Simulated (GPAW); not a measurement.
# How little is enough? Convergence of the optics of GaAs

Aim: the k-mesh of the sum at mesh points that the static response and the spectrum of GaAs need.

Program: GPAW 26.7.0. Level of theory: DFT, PBE, plane-wave PAW (GPAW data sets), scalar-relativistic, RPA, optical limit. Results are calculated unless marked as measured.

## Step 1: Set-up

The structure is cubic, space group F-43m (No. 216). Conventional cell: a = 5.654 Å, b = 5.654 Å, c = 5.654 Å, α = 90.00°, β = 90.00°, γ = 90.00°. As has 4 Ga at 2.45 Å nearest. Nearest to Ga lie 4 As at 2.45 Å. Farther neighbours are not listed.

## Step 2: Ground state

The self-consistent density comes first; it also tells whether there is a gap, which decides the occupations and the need for a Drude term.

gs.py reads:

```python
from ase import Atoms
from ase.dft.bandgap import bandgap
from gpaw import GPAW, PW, FermiDirac

atoms = Atoms(['As', 'Ga'],
              cell=[[0.000000000000, 2.826850000000, 2.826850000000],
                    [2.826850000000, 0.000000000000, 2.826850000000],
                    [2.826850000000, 2.826850000000, 0.000000000000]],
              scaled_positions=[[0.750000000000, 0.750000000000, 0.750000000000],
                                [0.000000000000, 0.000000000000, 0.000000000000]],
              pbc=[True, True, True])
atoms.calc = GPAW(mode=PW(550), xc='PBE', kpts={'size': (7, 7, 7), 'gamma': True},
                  occupations=FermiDirac(0.05), maxiter=150, txt='gs.txt')
print('energy (eV)', atoms.get_potential_energy())
print('Fermi level (eV)', atoms.calc.get_fermi_level())
print('valence electrons', atoms.calc.get_number_of_electrons())
print('gap (eV)', bandgap(atoms.calc, output=None)[0])
print('direct gap (eV)', bandgap(atoms.calc, direct=True, output=None)[0])
atoms.calc.write('gs.gpw')
```

On the command line:

```bash
> OMP_NUM_THREADS=1 python gs.py
```

Numbers of over 12 decimals in the logs are rounded to 6 here.

What it wrote:

```text
__  _  _
 | _ |_)|_||  |
 |__||  | ||/\| - 26.7.0

Versions:
  Python: 3.12.14
  ASE:    3.29.0
  Numpy:  2.5.5
  Scipy:  1.18.1
  Libxc:  7.0.0

Input parameters:
  mode=PW(ecut=550.0),
  kpts=MonkhorstPack(size=(7, 7, 7), gamma=True),
  maxiter=150,
  occupations=Occupations(name='fermi-dirac', width=0.05, fixmagmom=False),
  xc=XC(name='PBE')

Diagonalizing LCAO Hamiltonian
Converting LCAO to pw mode

[...]
|          1 |         4.924 |     1.997 |
|          2 |         4.924 |     1.997 |
[...]
|          6 |         8.695 |     0.000 |
|          7 |         8.695 |     0.000 |

Gap: 0.586 eV
Transition (v -> c):
  (s=0, k=0, n=3, [0.00, 0.00, 0.00]) -> (s=0, k=0, n=4, [0.00, 0.00, 0.00])
No difference between direct/indirect transitions

--- standard output ---
energy (eV) -8.223248
Fermi level (eV) 5.244552
valence electrons 8.0
gap (eV) 0.585887
direct gap (eV) 0.585887
[key lines of the parts left out:]
Converged in 8 steps
Free energy:      -8.223258
dipole moment: (-10.965906, -10.965906, -10.965906)  # |e|*Ang
```

Elapsed: 5.8 s, on 1 thread of Arm Neoverse V1, shared host; peak memory 0.14 GiB.

There is a gap, 0.59 eV on this mesh (points off the mesh can give less), so no carriers' term is needed.

## Step 3: Bands for the response

The response needs many more empty bands than the density does.

nscf.py reads:

```python
from ase.dft.bandgap import bandgap
from gpaw import GPAW, FermiDirac

calc = GPAW('gs.gpw').fixed_density(kpts={'size': (13, 13, 13), 'gamma': True}, nbands=37, convergence={'bands': 31},
                                    occupations=FermiDirac(0.001), txt='nscf.txt')
print('gap (eV)', bandgap(calc, output=None)[0])
print('direct gap (eV)', bandgap(calc, direct=True, output=None)[0])
print('top band over the Fermi level (eV)', min(calc.get_eigenvalues(kpt=k)[30] for k in range(len(calc.get_ibz_k_points()))) - calc.get_fermi_level())
calc.write('full.gpw', mode='all')
```

On the command line:

```bash
> OMP_NUM_THREADS=1 python nscf.py
```

What it wrote:

```text
Diagonalizing LCAO Hamiltonian
Converting LCAO to pw mode
convergence criteria:
- Maximum integral of absolute [eigenst]ate change: 4e-08 eV^2 / valence electron
maximum number of iterations: 150

SCF iterations
|iter     |      energy | eigst |  dens |
|iter:   1||             | +3.77 |       |
|iter:   2||             | +2.10 |       |
|iter:   3||             | +0.38 |       |
[...]
|iter:   9||             | -6.34 |       |
|iter:  10||             | -7.01 |       |
|iter:  11||             | -7.48c|       |
SCF steps: 11
  __  _  _
 | _ |_)|_||  |
 |__||  | ||/\| - 26.7.0

Versions:
  Python: 3.12.14
  ASE:    3.29.0
  Numpy:  2.5.5
  Scipy:  1.18.1
  Libxc:  7.0.0

Input parameters:
  mode=PW(ecut=550.0),
  convergence={'bands': 31},
  gpts=array([24, 24, 24]),
  kpts=MonkhorstPack(size=(13, 13, 13), gamma=True),
  maxiter=150,
  nbands=37,
  occupations=Occupations(name='fermi-dirac', width=0.001, fixmagmom=False),
  parallel={},
  xc=XC(name='PBE')

--- standard output ---
gap (eV) 0.585887
direct gap (eV) 0.585887
top band over the Fermi level (eV) 31.361639
```

It took 93 s on 1 thread; peak memory 0.23 GiB.

## Step 4: Dielectric function, RPA

Local fields let the induced charge screen the field inside the cell, which as a rule lowers ε, most along directions where the density is uneven.

df.py reads:

```python
from gpaw.response.df import DielectricFunction

df = DielectricFunction('full.gpw', frequencies={'type': 'nonlinear', 'domega0': 0.03, 'omega2': 8},
                        ecut=70,
                        eta=0.12,
                        nbands=31,
                        txt='df.txt')
for direction in ['x']:
    df.get_dielectric_function(xc='RPA', direction=direction, filename=f'df_{direction}.csv')
```

On the command line:

```bash
> OMP_NUM_THREADS=1 python df.py
```

What it wrote:

```text
Using integrator: PointIntegrator
NonLinearFrequencyDescriptor(from 0.000 to 47.973 eV, 460 points)
Nonperiodic BCs:  [False False False]
Using integrator: PointIntegrator
NonLinearFrequencyDescriptor(from 0.000 to 47.973 eV, 460 points)
Nonperiodic BCs:  [False False False]

Calculating chi0 body with:
    Ground state adapter containing:
    Number of spins: 1
    Number of kpoints: 2197
    Number of irreducible kpoints: 84
    Number of completely occupied states: 4
    Number of partially occupied states: 4

    Linear response parametrization:
    q_c: [0.0, 0.0, 0.0]
[...]
Calculating chi0 optical extensions with:
    Ground state adapter containing:
    Number of spins: 1
    Number of kpoints: 2197
    Number of irreducible kpoints: 84
    Number of completely occupied states: 4
    Number of partially occupied states: 4

    Linear response parametrization:
    Number of frequency points: 460
    Planewave cutoff: 70.0
    Number of bands: 31
    Number of planewaves: 59
    Broadening (eta): 0.12
Integrating chi0 head and wings.

Symmetries of q_c:
    Direct symmetries (Uq -> q): 24
    Indirect symmetries (TUq -> q): 24
In total 48 allowed symmetries.

84 groups of equivalent kpoints. 96.176604% reduction.

Integral kind: spectral function wings
```

Elapsed: 9.9 s, on 1 thread; peak memory 0.28 GiB.

The Im ε, E ∥ x has structure finer than the step of the table below, so its rows give means over 0.5 eV, whole bins alone (the curve runs from 0 to 14.0 eV). Peaks (eV: height): 0.59: 5.87, 2.17: 12.5, 4.24: 19.8, 6.39: 8.33.

Sum at mesh points, not converged in k; values under the direct gap are tails of Lorentzian lines. Im ε, E ∥ x against photon energy; means over each step:

| photon energy (eV) | Im ε, E ∥ x |
| --- | --- |
| 0.5 | 3.11 |
| 1.0 | 1.27 |
| 1.5 | 3.19 |
| 2.0 | 8.15 |
| 2.5 | 9.80 |
| 3.0 | 10.1 |
| 3.5 | 11.1 |
| 4.0 | 16.0 |
| 4.5 | 17.1 |
| 5.0 | 12.9 |
| 5.5 | 7.78 |
| 6.0 | 6.60 |
| 6.5 | 6.95 |
| 7.0 | 3.55 |
| 7.5 | 3.06 |
| 8.0 | 2.48 |
| 8.5 | 2.25 |
| 9.0 | 2.08 |
| 9.5 | 1.58 |
| 10.0 | 1.53 |
| 10.5 | 1.21 |
| 11.0 | 1.05 |
| 11.5 | 0.920 |
| 12.0 | 0.710 |
| 12.5 | 0.567 |
| 13.0 | 0.538 |
| 13.5 | 0.460 |

## Step 5: K-mesh of the sum at mesh points

A plain sum over mesh points converges slowly, because sharp features of the joint density of states are sampled at few places.

df.py is that of step 4.

Each run of this series follows a band step on its own mesh, and only the first axis is run.

| k-mesh of the sum at mesh points | electronic dielectric constant ε∞, mean over x, y and z (by symmetry where fewer were run) | against the last (%) | curve against the last (%) | time | memory (GiB) |
| --- | --- | --- | --- | --- | --- |
| 5×5×5 | 56.48 | +335.39 | 109.0 | 15 s | 0.27 |
| 6×6×6 | 38 | +192.93 | 74.2 | 23 s | 0.27 |
| 8×8×8 | 22.77 | +75.56 | 39.2 | 39 s | 0.27 |
| 9×9×9 | 19.43 | +49.75 | 31.2 | 46 s | 0.27 |
| 11×11×11 | 15.89 | +22.49 | 24.3 | 71 s | 0.27 |
| 13×13×13 | 14.26 | +9.90 | 15.6 | 1.7 min | 0.28 |
| 15×15×15 | 13.43 | +3.50 | 12.3 | 2.4 min | 0.28 |
| 17×17×17 | 12.97 | +0.00 | 0.0 | 3.3 min | 0.29 |

The curve's departure is the area between Im ε of a run and of the last, over the area under the last, as far as both reach. Times are for 1 thread of Arm Neoverse V1, shared host, the bands' step included.

The Im ε has structure finer than the step of the table below, so its rows give means over 0.25 eV, whole bins alone (the curve runs from 0 to 14.0 eV). Peaks (eV: height): 5×5×5 0.587: 97.9, 2.206: 75.9, 4.245: 47.0; 11×11×11 0.587: 9.55, 2.169: 18.1, 4.200: 26.4, 5.029: 18.2; 17×17×17 2.741: 11.6, 4.245: 20.8.

The runs together. Table of Im ε by photon energy; means over each step:

| photon energy (eV) | 5×5×5 | 11×11×11 | 17×17×17 |
| --- | --- | --- | --- |
| 0.25 | 10.4 | 1.10 | 0.361 |
| 0.50 | 62.4 | 6.26 | 1.84 |
| 0.75 | 43.6 | 4.24 | 1.43 |
| 1.00 | 8.98 | 1.28 | 1.17 |
| 1.25 | 4.31 | 1.39 | 2.54 |
| 1.50 | 4.02 | 4.20 | 2.39 |
| 1.75 | 7.19 | 4.57 | 3.54 |
| 2.00 | 29.8 | 8.68 | 6.42 |
| 2.25 | 56.7 | 13.9 | 10.4 |
| 2.50 | 13.0 | 8.07 | 10.6 |
| 2.75 | 4.80 | 9.58 | 11.5 |
| 3.00 | 3.47 | 10.3 | 11.2 |
| 3.25 | 4.80 | 10.4 | 9.42 |
| 3.50 | 14.8 | 8.69 | 8.62 |
| 3.75 | 17.9 | 12.3 | 12.2 |
| 4.00 | 27.6 | 19.7 | 17.0 |
| 4.25 | 41.0 | 22.6 | 19.8 |
| 4.50 | 18.2 | 10.2 | 19.1 |
| 4.75 | 11.8 | 11.2 | 15.2 |
| 5.00 | 9.91 | 17.2 | 8.98 |
| 5.25 | 4.12 | 11.9 | 8.77 |
| 5.50 | 3.33 | 7.88 | 8.94 |
| 5.75 | 7.87 | 8.62 | 9.67 |
| 6.00 | 4.51 | 5.88 | 7.29 |
| 6.25 | 2.20 | 5.03 | 6.02 |
| 6.50 | 4.25 | 5.15 | 5.00 |
| 6.75 | 4.67 | 5.08 | 4.84 |
| 7.00 | 3.03 | 5.36 | 4.62 |
| 7.25 | 2.16 | 3.71 | 3.72 |
| 7.50 | 3.79 | 2.99 | 2.84 |
| 7.75 | 4.14 | 2.43 | 2.40 |
| 8.00 | 3.82 | 2.63 | 2.48 |
| 8.25 | 4.36 | 2.35 | 2.43 |
| 8.50 | 3.68 | 1.84 | 2.25 |
| 8.75 | 2.77 | 2.12 | 2.15 |
| 9.00 | 3.22 | 1.91 | 2.02 |
| 9.25 | 2.32 | 1.95 | 1.78 |
| 9.50 | 2.25 | 2.03 | 1.70 |
| 9.75 | 1.29 | 1.58 | 1.63 |
| 10.00 | 0.785 | 1.31 | 1.44 |
| 10.25 | 0.649 | 1.24 | 1.36 |
| 10.50 | 0.633 | 1.12 | 1.17 |
| 10.75 | 0.640 | 1.28 | 1.06 |
| 11.00 | 0.836 | 1.12 | 1.12 |
| 11.25 | 0.641 | 0.920 | 1.06 |
| 11.50 | 0.649 | 0.880 | 0.854 |
| 11.75 | 1.15 | 0.830 | 0.773 |
| 12.00 | 1.07 | 0.705 | 0.731 |
| 12.25 | 1.10 | 0.654 | 0.652 |
| 12.50 | 0.860 | 0.630 | 0.594 |
| 12.75 | 0.441 | 0.518 | 0.551 |
| 13.00 | 0.373 | 0.518 | 0.513 |
| 13.25 | 0.332 | 0.510 | 0.489 |
| 13.50 | 0.450 | 0.441 | 0.466 |
| 13.75 | 0.569 | 0.445 | 0.436 |

The last two runs still differ by 3.5 %, so the k-mesh of the sum at mesh points isn't converged to 1 % within this series. The curve still moves by 12 % between the last two runs.

## Step 6: What came out

```
k-mesh of the sum at mesh points : not converged (12.97, 3.3 min)
```

In words:  Not converged here: k-mesh of the sum at mesh points. The cheapest run is off by 335.4 %. The other settings weren't varied here. Convergence concerns the numerics only. Excitons and phonon-assisted transitions are missing; PBE gaps are as a rule too small, which pulls the onset down and ε∞ up. In the base run the sum runs over mesh points 0.15 Å⁻¹ apart with no interpolation, so peaks are partly noise of the mesh; over so small a direct gap single mesh points weigh heavily, so ε∞, n and their changes from run to run can be far off.

[Machine, clock and banner lines and Python warnings are left out of the logs.]

[Logs are printed without paths, hosts, clocks, repeated set-up lines and the standing remarks that a program may print on its own settings, such as how far it seeks lower states.]

[Hosts, paths, dates, database ids (printed as entryN), source tags and the programs' standing remarks are cut or masked in the printed files.]
